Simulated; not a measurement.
# Bands by layer and vacuum level of the (211) face of bcc Mo (12-atom slab), part 2 of 2

Aim: the bands that angle-resolved photoemission would see on the (211) face of bcc Mo (12-atom slab), and the vacuum level.

DFT, PBEsol, plane-wave PAW, default files, scalar-relativistic.

So far, work function, upper face (eV): step 2 (relaxation) 4.17.

## (3) Layer-resolved bands, DOS and potential

The main run: bands along the zone's path, each state's share in the top and middle regions, the DOS and the planar potential.

File input.yaml:

```yaml
crystal:
  lattice:
    - [5.2184271945, 0.0, 0.0]
    - [-6.6416346113, 2.3240879794, 0.0]
    - [0.0, 0.0, 27.1315676467]
  atoms:
    - { symbol: Mo, position: [0.1056711048, 0.1056711048, 0.7517238535] }
    - { symbol: Mo, position: [0.7654765424, 0.2654765424, 0.7127203353] }
    - { symbol: Mo, position: [0.4064115949, 0.4064115949, 0.6654691439] }
    - { symbol: Mo, position: [0.0781724162, 0.5781724162, 0.6186249691] }
    - { symbol: Mo, position: [0.75, 0.75, 0.571025456] }
    - { symbol: Mo, position: [0.416666667, 0.916666667, 0.523675152] }
    - { symbol: Mo, position: [0.083333333, 0.083333333, 0.476324848] }
    - { symbol: Mo, position: [0.75, 0.25, 0.428974544] }
    - { symbol: Mo, position: [0.4218275838, 0.4218275838, 0.3813750309] }
    - { symbol: Mo, position: [0.0935884051, 0.5935884051, 0.3345308561] }
    - { symbol: Mo, position: [0.7345234576, 0.7345234576, 0.2872796647] }
    - { symbol: Mo, position: [0.3943288952, 0.8943288952, 0.2482761465] }
kpoints:
  mp_grid: { grid: [22, 22, 1] }
scf:
  occupations: { method: fermi_dirac, width: 0.05 }
  n_extra_bands: 12
hamiltonian:
  xc: pbesol
  pseudopotentials: { kind: paw }
output:
  forces: true
  write_potential: true
  volumetric_format: []
  efg: { contact_densities: true }
  dos:
    projected: true
    de: 0.05
    e_range: [-30, 12]
    method: { smearing: { sigma: 0.15, scheme: gaussian } }
  eigenstates:
    kpoints:
      - [0.5, 0.0, 0.0]
      - [0.45, 0.0, 0.0]
      - [0.4, 0.0, 0.0]
      - [0.35, 0.0, 0.0]
      - [0.3, 0.0, 0.0]
      - [0.25, 0.0, 0.0]
      # [... 28 more points ...]
      - [0.25, -0.25, 0.0]
      - [0.375, -0.375, 0.0]
    e_range: [-8.0, 4.0]
    unfold:
      supercell_matrix: [[1, 0, 0], [0, 1, 0], [0, 0, 1]]
      layers:
        axis: 3
        edges: [0.100847, 0.357953, 0.390322, 0.609678, 0.642046, 0.899152]
```

Launch:

```
> dft run input.yaml --threads 4 --pin off --max-ram 12288MiB --backend cpu --events-out ev --progress --plain --runs-dir out
```

Numbers of over 12 decimals in the logs are rounded to 6 here.

Log:

```text
[...]
Mo: output.efg is read without spin–orbit coupling, which moves field gradients at and beside such atoms by some per cent and up to a factor of two; PAW files take it under magnetization.noncollinear and magnetization.spin_orbit
[...]
Crystal: 12 atoms, lattice volume = 329.054 Å³
Basis set: ecut = 420 eV, 6481 PW (Γ), FFT grids on a1+a2, −2a1−a2, a3, exchange–correlation on 40×60×384 points (8 copies of the dense FFT grid, shifted against one another)
Bands: 96, of which v1, the nominal top of the filled ones, is band 84 counted from 1 (83 counted from 0)
Symmetry: 4 space group operations
[...]
k-points: 144 of 484
[...]
SCF iter   1: F=—  HF=-58764.739681 eV  |F-HF|=—  |Δ(HF+E_count)|=         —  Δρ=5.78e-3  dr2=2.20e-1  ethr=1.77e-3  ⟨swp⟩=9.4  Hψ=67687  notcnv=0
[...]
SCF iter   8: F=-58764.719465 eV  HF=-58764.719465 eV  |F-HF|=2.60e-8  |Δ(HF+E_count)|=   3.96e-8  Δρ=3.52e-6  dr2=6.33e-8  ethr=5.95e-11  ⟨swp⟩=15.5  Hψ=125076  notcnv=0
SCF 1 converged in 8 iterations: F = -58764.719465 eV  dr2 = 6.33e-8
[...]
NSCF: frozen V_eff on 36 k-points
[...]
SCF converged after 8 iterations
Free energy (F): -58764.719465 eV
[...]
Internal energy: -58764.651801 eV  (E = F + TS)
E sigma→0 (E₀):  -58764.685633 eV
Entropy (-TS):   -0.067664 eV (-5.639 meV/atom)
Fermi energy:    10.199008 eV
[...]
--- Forces (eV/Å), atoms counted from 1 ---
  atom   1  Mo     0.00191610    -0.00312898     0.00986526
  atom   2  Mo    -0.00334225     0.00545788    -0.00651120
  atom   3  Mo     0.00318869    -0.00520711     0.01087870
  atom   4  Mo     0.00021583    -0.00035246    -0.01094346
  atom   5  Mo     0.02507368    -0.04094515    -0.45892817
  atom   6  Mo    -0.08488974     0.13862436    -0.08749090
  atom   7  Mo     0.08488974    -0.13862436     0.08749090
  atom   8  Mo    -0.02507368     0.04094515     0.45892817
  atom   9  Mo    -0.00021583     0.00035246     0.01094346
  atom  10  Mo    -0.00318869     0.00520711    -0.01087870
  atom  11  Mo     0.00334225    -0.00545788     0.00651120
  atom  12  Mo    -0.00191610     0.00312898    -0.00986526
  max |Σ_I F_I| component: 3.64e-17 eV/Å
--- PAW observables at the nuclei: V_zz in 10²¹ V/m², potentials from the cell's mean, atoms counted from 1 ---
  atom   1  Mo V_zz =   +11.818159   η = 0.0915   by run symmetry: allowed
            electrostatic potential = -6351.182850 V   contact ρ = 594330.934562 e/Å³
  atom   2  Mo V_zz =    +4.756383   η = 0.7183   by run symmetry: allowed
            electrostatic potential = -6351.113935 V   contact ρ = 594328.478523 e/Å³
  atom   3  Mo V_zz =    -2.189150   η = 0.9331   by run symmetry: allowed
            electrostatic potential = -6351.046863 V   contact ρ = 594329.817983 e/Å³
  atom   4  Mo V_zz =    +1.718425   η = 0.1019   by run symmetry: allowed
            electrostatic potential = -6351.087192 V   contact ρ = 594327.421728 e/Å³
  atom   5  Mo V_zz =    -0.631688   η = 0.0367   by run symmetry: allowed
            electrostatic potential = -6351.060285 V   contact ρ = 594327.517905 e/Å³
  atom   6  Mo V_zz =    -0.312993   η = 0.6799   by run symmetry: allowed
            electrostatic potential = -6351.037077 V   contact ρ = 594327.859908 e/Å³
  atom   7  Mo V_zz =    -0.312993   η = 0.6799   by run symmetry: allowed
            electrostatic potential = -6351.037077 V   contact ρ = 594327.859908 e/Å³
  atom   8  Mo V_zz =    -0.631688   η = 0.0367   by run symmetry: allowed
            electrostatic potential = -6351.060285 V   contact ρ = 594327.517905 e/Å³
  atom   9  Mo V_zz =    +1.718425   η = 0.1019   by run symmetry: allowed
            electrostatic potential = -6351.087192 V   contact ρ = 594327.421728 e/Å³
  atom  10  Mo V_zz =    -2.189150   η = 0.9331   by run symmetry: allowed
            electrostatic potential = -6351.046863 V   contact ρ = 594329.817983 e/Å³
  atom  11  Mo V_zz =    +4.756383   η = 0.7183   by run symmetry: allowed
            electrostatic potential = -6351.113935 V   contact ρ = 594328.478523 e/Å³
  atom  12  Mo V_zz =   +11.818159   η = 0.0915   by run symmetry: allowed
            electrostatic potential = -6351.182850 V   contact ρ = 594330.934562 e/Å³
--- Band table (eV; the first three rows and the last of 144) ---
  k-point 0: bands = [... 80 lower, 8.9116, 9.0983, 9.1526, 9.4116, 9.7334, 10.3663, 10.4665, 10.9720, ... 8 higher]
  k-point 1: bands = [... 80 lower, 8.9434, 9.1000, 9.2143, 9.3851, 9.7496, 10.2015, 10.4611, 10.6763, ... 8 higher]
  k-point 2: bands = [... 80 lower, 8.9577, 9.1562, 9.3088, 9.4966, 9.7356, 9.9019, 10.3346, 10.4001, ... 8 higher]
  k-point 143: bands = [... 80 lower, 10.0427, 10.0427, 10.8843, 10.8843, 11.0965, 11.0965, 11.1342, 11.1342, ... 8 higher]
```

Elapsed: 66 s, on 4 threads of Intel Xeon Platinum 8488C (Sapphire Rapids), shared host; peak memory 2.9 GiB.

The column dr2 measures how far the density is from self-consistency, as an energy; F and HF (Harris–Foulkes) agree once it is small.

Numbers from this step:

| Item | Value |
| --- | --- |
| free energy | -58764.7195 eV |
| energy at zero smearing | -58764.6856 eV |
| smearing term TS | 0.06766 eV |
| Fermi energy | 10.20 eV |
| zero of energy | Fermi level |
| share of occupied states in no projected shell | 0.0123 of the occupied states in the window |
| DOS at the Fermi level | 8.255 states/eV/cell |
| work function, upper face | 4.177 eV |
| work function, lower face | 4.177 eV |

A(k,E), total over k along the path and E. Zero: Fermi level.

Ten even steps from '_' (0.1 eV⁻¹) to '@' (12.9 eV⁻¹), each cell a mean:
```
--==++====++**==++==++====****++++++--==**++--++++==++++**%%
::--==----==++--::==**++==--==++++--====++==--==**==::::--::
..::--==--==--::::======....--++==::::..::--======::::----::
__..::====--==::::--::----::--==----::..::::====----::--::::
..::----++====------==----::..::----::::--======--==--==--..
::--==++++++==****++++==------==++--::==--::==++++****++----
--====++**##%%@@@@%%##++======%%%%==--======++%%##%%@@%%++--
----==++######**##%%%%==--++++##@@##==::--====##@@####++++**
==--==++**##**++++++==++--++****++**++--====++++**++++--==**
--++####%%##**********##**++**##**####++++****##**++++++++**
@@%%++%%##**++++++**##**%%##**++****##%%##%%@@%%**++++####**
**----++----------==++==++==::======++----**%%====--::..::::
++**##%%%%====++++++**%%**==----++++++++==****##====++==----
==**%%++****++==--====****==--==++++++##%%++==++++==--==--::
--++++::..--==----::::----++++++::==++**%%==--::::----==++**
++==..____....::::......--****....::====::::__......::::++##
::__________........______..::....______________........::..
____________..____..__________________________________....__
____________......________________________________......____
______________....________________________________....______
________________..__________________________________..______
____________________________________________________________
```
Columns: k along the path (Å⁻¹) from 0 to 7.01 (not evenly spaced); rows upwards: E (eV) from -7.7 to 0.981.

A(k,E), top over k along the path and E. Zero: Fermi level.

Ten even steps from '0' (0.02 eV⁻¹) to '9' (3.25 eV⁻¹), each cell a mean:
```
444356655454456656356545555676
355335633565434554466434642242
235534422455123553312364532342
012654532334323534212245432322
222465454553321333223346454431
344455479774344574243346578534
444567789875445785344457789754
234577766774445677523557866665
544667655545456656644465654445
467797655678656777665767665565
775886544676776576677798644566
633434433454532544433564432112
456774455557655455454666455445
457555543346543445567544444443
454113333222445424567421233445
531001211110245111231100111246
100000011100011110000000011121
000000100000000000000000000110
000000011000000000000000011100
000000001000000000000000001000
000000000000000000000000000000
000000000000000000000000000000
```
Columns: k along the path (Å⁻¹) from 0 to 7.01 (not evenly spaced); rows upwards: E (eV) from -7.7 to 0.981.

A(k,E), middle over k along the path and E. Zero: Fermi level.

Ten even steps from '0' (0.03 eV⁻¹) to '9' (5.84 eV⁻¹), each cell a mean:
```
234344534344475444235424434358
123234421354324443224324431122
111323211232112331111233311221
001222222221311222121222221221
122232321122211123223332221221
124533343334222322133243444532
233466787874433762233347677852
234467767874345685322336977445
223356445544355556323344544235
245576455455546555644556445445
975765554665765455676786554775
532522223343542344422583332112
656774244468621255543557344211
357466432346532454477434533321
244213422212245514457432222345
441001122121366112442200122357
200001111100012110000000111111
000000000100000100000000000010
000000100000000000000000110100
000000011000000000000000011100
000000001000000000000000001000
000000000000000000000000000000
```
Columns: k along the path (Å⁻¹) from 0 to 7.01 (not evenly spaced); rows upwards: E (eV) from -7.7 to 0.981.

Peaks of A(k,E) at the labelled points: for each region the eleven nearest the zero at most, each over 6 % of that point's highest, and the highest may be left out; weight and spread sum the levels within three half widths or 0.3 eV, so near peaks share levels. Peaks of the spectral function, the first 40 of 129 rows:

```tsv
point	weight on	E (eV)	A (1/eV)	weight near the peak	rms spread of levels (eV)
(½,0)	total	-2.16	5.692	2	0.069
(½,0)	total	-1.78	4.901	3	0.129
(½,0)	total	-1.54	6.421	3	0.129
(½,0)	total	-1.1	4.023	1	0
(½,0)	total	-0.66	3.738	1	0
(½,0)	total	0.12	3.753	1	0
(½,0)	total	0.66	7.233	2	0.003
(½,0)	top	-3.12	3.017	1.471	0.121
(½,0)	top	-2.5	3.443	1.163	0.087
(½,0)	top	-1.78	1.065	0.882	0.115
(½,0)	top	-1.5	2.185	0.882	0.115
(½,0)	top	-1.1	1.39	0.358	0
(½,0)	top	-0.66	0.961	0.248	0
(½,0)	top	0.12	1.186	0.319	0
(½,0)	top	0.66	2.679	0.773	0.003
(½,0)	middle	-2.16	2.47	0.971	0.069
(½,0)	middle	-1.78	2.13	0.976	0.121
(½,0)	middle	-1.58	1.889	0.976	0.121
(½,0)	middle	-1.1	0.992	0.229	0
(½,0)	middle	-0.66	1.322	0.362	0
(½,0)	middle	0.12	1.206	0.323	0
(½,0)	middle	0.66	1.522	0.372	0.002
Γ	total	-2.96	8.416	5	0.177
Γ	total	-2.78	8.09	5	0.158
Γ	total	-2.08	12.95	6	0.118
Γ	total	-1.48	13.94	8	0.149
Γ	total	-1.1	8.845	4	0.111
Γ	total	-0.8	5.103	2	0.13
Γ	total	-0.46	4.251	1	0
Γ	total	0.22	5.783	2	0.05
Γ	total	0.96	10.61	6	0.152
Γ	top	-2.8	2.032	1.211	0.153
Γ	top	-2.06	2.513	1.132	0.122
Γ	top	-1.64	3.165	1.864	0.148
Γ	top	-1.44	3.943	2.307	0.151
Γ	top	-1.08	3.287	1.784	0.179
Γ	top	-0.8	1.714	0.761	0.129
Γ	top	-0.48	1.226	0.283	0
Γ	top	0.24	1.616	0.554	0.05
Γ	top	0.98	2.924	1.553	0.144
```

* holds the states left over by the projection beside any projected weight of its own. Table of DOS by E, zero at the Fermi level; read off at these points; values in states/eV/cell:

```tsv
E (eV)	total	Mo 4d	Mo 5s	Mo 5p*
-7.500	4.2e-5	0	4.2e-5	0
-7.250	0.0270	4.7e-5	0.0267	2.2e-4
-7.000	0.266	6.9e-4	0.263	0.00272
-6.750	0.384	0.00252	0.376	0.00601
-6.500	0.660	0.0106	0.635	0.0139
-6.250	0.809	0.0229	0.765	0.0210
-6.000	0.868	0.0398	0.802	0.0264
-5.750	1.22	0.0986	1.08	0.0407
-5.500	1.81	0.448	1.31	0.0542
-5.250	4.82	3.03	1.71	0.0827
-5.000	9.48	6.87	2.47	0.141
-4.875	11.4	8.42	2.85	0.178
-4.750	12.5	9.48	2.82	0.199
-4.500	13.9	11.2	2.49	0.231
-4.250	16.2	13.6	2.29	0.280
-4.175	16.4	13.9	2.21	0.284
-4.000	15.4	13.3	1.84	0.268
-3.750	12.2	10.9	1.15	0.232
-3.500	9.65	8.92	0.554	0.178
-3.250	18.3	17.6	0.493	0.288
-3.000	22.1	21.1	0.623	0.382
-2.750	18.7	17.5	0.776	0.333
-2.500	13.4	12.5	0.636	0.248
-2.250	13.6	12.5	0.757	0.296
-2.000	15.8	14.2	1.21	0.413
-1.750	17.9	15.8	1.52	0.563
-1.675	18.5	16.3	1.61	0.598
-1.575	18.3	16.0	1.70	0.603
-1.500	17.4	15.1	1.68	0.578
-1.250	12.4	10.7	1.20	0.478
-1.000	9.71	8.17	1.11	0.426
-0.750	8.60	7.24	0.943	0.417
-0.500	7.81	6.47	0.913	0.430
-0.250	8.01	6.65	0.947	0.408
0.000	8.25	7.07	0.785	0.404
0.250	10.4	9.08	0.831	0.482
0.500	12.2	10.9	0.762	0.567
```

This run's widths, added to any smearing of the DOS itself: Gaussian 0.45 eV, Lorentzian 0.05 eV plus 0.05 an eV of depth. Intensity against binding energy, zero at the Fermi level; values in % of the maximum within 13 eV:

```tsv
binding energy (eV)	21.2 eV	150 eV	1486.7 eV	5414.7 eV
-1.0	0.950	0.987	0.968	1.11
-0.5	2.04	2.14	2.07	2.37
0.0	21.9	23.1	22.2	25.6
0.5	41.2	43.9	41.7	48.9
1.0	53.4	56.5	54.0	62.1
1.5	80.5	83.4	81.5	91.1
2.0	81.6	83.4	82.3	88.6
2.5	81.8	83.0	81.7	83.7
3.0	99.3	99.2	99.4	99.4
3.5	70.3	70.5	71.2	75.0
4.0	68.1	70.0	70.6	83.2
4.5	59.1	61.9	62.7	82.1
5.0	35.1	37.9	38.8	58.0
5.5	11.1	13.2	13.5	26.9
6.0	3.32	4.86	4.91	13.9
6.5	1.69	2.71	2.73	8.72
7.0	1.06	1.55	1.57	4.45
7.5	0.749	0.903	0.912	1.84
8.0	0.566	0.634	0.639	1.05
8.5	0.446	0.488	0.492	0.750
```

Maxima picked by a test of local sharpness, so broad peaks and shoulders can be missing; peaks within 0.45 eV of a curve's cut are left out. Valence peaks, by row:

```tsv
photon energy (eV)	binding energy (eV)	height (% of the maximum within 13 eV)	main shell	its share (%)
21.2	4.1	68.52	Mo 4d	99.81
21.2	2.95	100	Mo 4d	99.91
21.2	1.75	85.42	Mo 4d	99.82
150	4.1	70.62	Mo 4d	94.71
150	2.95	100	Mo 4d	98.35
150	1.7	87.75	Mo 4d	96.55
1487	4.1	71.25	Mo 4d	94.97
1487	2.95	100	Mo 4d	98.47
1487	1.7	86.55	Mo 4d	96.55
5415	4.2	86.53	Mo 4d	71.1
5415	2.95	100	Mo 4d	90.54
5415	1.7	95.57	Mo 4d	80.3
```

The planar mean, electrostatic potential oscillates, so the rows of the table below give means over windows of 1.27 Å about each position, cut where the curve ends. Its maxima inside the range that stand out by 2 % of the span (Å: eV): 8.5: -11.9, 9.8: -12.1, 11.0: -11.6, 12.3: -11.7, 13.6: -11.7, 14.8: -11.7, 16.1: -11.6, 17.4: -12.1, 18.7: -11.9. Its minima: 7.3: -15.7, 9.0: -14.0, 10.3: -13.9, 11.6: -13.8, 12.9: -13.8, 14.3: -13.8, 15.5: -13.8, 16.8: -13.9, 18.1: -14.0, 19.8: -15.7.

From the Fermi level. The planar mean, electrostatic potential by z; means over each step:

```tsv
z (Å)	planar mean, electrostatic potential (eV)
0.64	4.18
1.91	4.18
3.17	4.17
4.45	3.95
5.71	-0.542
6.98	-14.2
8.26	-13.2
9.53	-13.0
10.79	-12.7
12.06	-12.7
13.33	-12.7
14.61	-12.7
15.88	-12.7
17.15	-13.0
18.42	-12.9
19.69	-15.0
20.96	-6.04
22.23	3.49
23.50	4.14
24.77	4.18
26.04	4.18
```

Shapes are the site's partial DOS without matrix elements, which overweights lines from ligand s bands. The intensity, Mo L-beta2 by emission energy less the core level's binding energy, zero at the Fermi level; read off at these points:

emission energy less the core level's binding energy (eV), intensity, Mo L-beta2 (% of the unpolarised maximum) and a bar:
```
    -8.75        5.6 
    -8.50        6.1 
    -8.25        6.8 
    -8.00        7.6 #
    -7.75        8.5 #
    -7.50        9.6 #
    -7.25       10.9 ##
    -7.00       12.6 ##
    -6.75       14.6 ###
    -6.50       17.2 ####
    -6.25       20.5 #####
    -6.00       24.7 ######
    -5.75       30.0 ########
    -5.50       36.5 ##########
    -5.25       44.2 ############
    -5.00       52.5 ###############
    -4.75       60.9 ##################
    -4.50       68.8 ####################
    -4.25       75.9 ######################
    -4.00       82.0 ########################
    -3.75       87.4 ##########################
    -3.50       92.2 ############################
    -3.25       96.4 #############################
    -3.00       99.1 ##############################
    -2.75      100.0 ##############################
    -2.50       99.2 ##############################
    -2.25       97.3 #############################
    -2.00       94.6 ############################
    -1.75       90.7 ###########################
    -1.50       85.4 #########################
    -1.25       78.8 #######################
    -1.00       71.4 #####################
    -0.75       63.6 ##################
    -0.50       55.8 ################
    -0.25       47.9 #############
     0.00       40.1 ###########
     0.25       32.9 #########
     0.50       26.7 #######
     0.75       21.8 #####
     1.00       18.1 ####
     1.25       15.2 ###
```

Shapes are the site's partial DOS without matrix elements, which overweights lines from ligand s bands. Emission peaks, by row:

```tsv
line	energy (eV)	height (%)
Mo L-beta2	-2.75	100
```

Recipe: projected DOS times atomic cross section and asymmetry factor (linear light, 30° from the polarisation), occupied states only, Fermi edge at 300 K, a Lorentzian width of 0.05 eV growing by 0.05 eV per eV of binding energy, and a resolution of 0.45 eV. Each atom is damped by exp[−depth/(λ cos θ)], θ = 0° from the normal, λ from the universal curve. Curves are cut 10 eV under the photon energy, above any shell that the free atom's threshold puts out of reach, or at the lower edge of the window: 8.9 eV at 21.2 eV, 8.9 eV at 150 eV, 8.9 eV at 1486.7 eV and 8.9 eV at 5414.7 eV. A star in tables and legends marks shells that hold the states left over by the projection (1.2 % of the filled ones), a stand-in for orbitals that the files don't project on. Matrix elements of the solid and inelastic losses aren't modelled, nor non-dipole terms, which matter above 3 keV.

Share of each shell in the spectrum's area (%), by photon energy:

```tsv
shell	21.2 eV	150 eV	1486.7 eV	5414.7 eV
Mo 5s	0.1	4.5	4.3	24.2
Mo 4d	99.8	95.3	95.4	74.9
```

Regions along c: top from 17.4 to 24.4 Å, middle from 10.6 to 16.5 Å.

States with weight above 0.08 nearest the zero at (0,½) of the zone, within the window kept, -7.1 to 1.0 eV (levels that the program groups as degenerate share a row):

```tsv
E (eV)	weight, total	weight, top	weight, middle
-3.02	2.00	0.48	0.91
-2.83	2.00	0.59	0.53
-2.33	2.00	0.55	0.78
-1.81	2.00	0.53	0.75
-1.54	2.00	0.36	0.95
-1.32	2.00	0.66	0.53
-0.91	2.00	0.55	0.73
-0.31	2.00	0.52	0.74
0.53	2.00	0.70	0.47
0.64	2.00	0.44	0.98
```

States with weight above 0.08 nearest the zero at (½,½) of the zone, within the window kept, -7.1 to 1.0 eV (levels that the program groups as degenerate share a row):

```tsv
E (eV)	weight, total	weight, top	weight, middle
-2.50	2.00	0.28	1.17
-2.38	2.00	0.54	0.58
-2.00	2.00	0.31	1.05
-1.90	2.00	0.61	0.70
-1.41	2.00	0.77	0.36
-1.04	2.00	0.58	0.63
-0.16	2.00	0.65	0.44
0.69	2.00	0.54	0.77
0.90	2.00	0.22	1.36
0.94	2.00	0.41	0.89
```

The largest force component on a free atom is 0.011 eV/Å, so the atoms are at rest for these settings too. At the Fermi level the DOS is 8.26 states/eV a cell, and on the broadened curves Mo 4d holds 86 % of the total there.

## (4) What came out

```json
{
  "work function": "4.18 eV",
  "Mo 4d centre of the filled part above −10 eV, from the plotted curve, middle": "-2.79 eV",
  "Mo 4d centre of the filled part above −10 eV, from the plotted curve, layer 1": "-2.17 eV",
  "Mo 4d centre of the filled part above −10 eV, from the plotted curve, layer 3": "-3.03 eV"
}
```

In words: The Fermi level of the (211) face of bcc Mo (12-atom slab) lies 4.18 eV below the vacuum. Only the strongest levels a point were stored, too few to count surface states. In the main run, from 1486.7 eV towards hard X-rays the Mo 5s share grows by 20 points, as its cross section falls more slowly with photon energy than those of the shells it gains on. The slab's own atoms span 13.7 Å, so bulk bands appear as a few quantum-well levels, and states of the two faces can mix.

[Logs are printed without paths, hosts, clocks, repeated set-up lines and the standing remarks that a program may print on its own settings, such as how far it seeks lower states.]

[Hosts, paths, dates, database ids (printed as entryN), source tags and the programs' standing remarks are cut or masked in the printed files.]

[Maps of the electrostatic potential energy from the program leave out the sawtooth potential of an applied field or a dipole correction, so their vacuum need not be flat; work functions include it.]
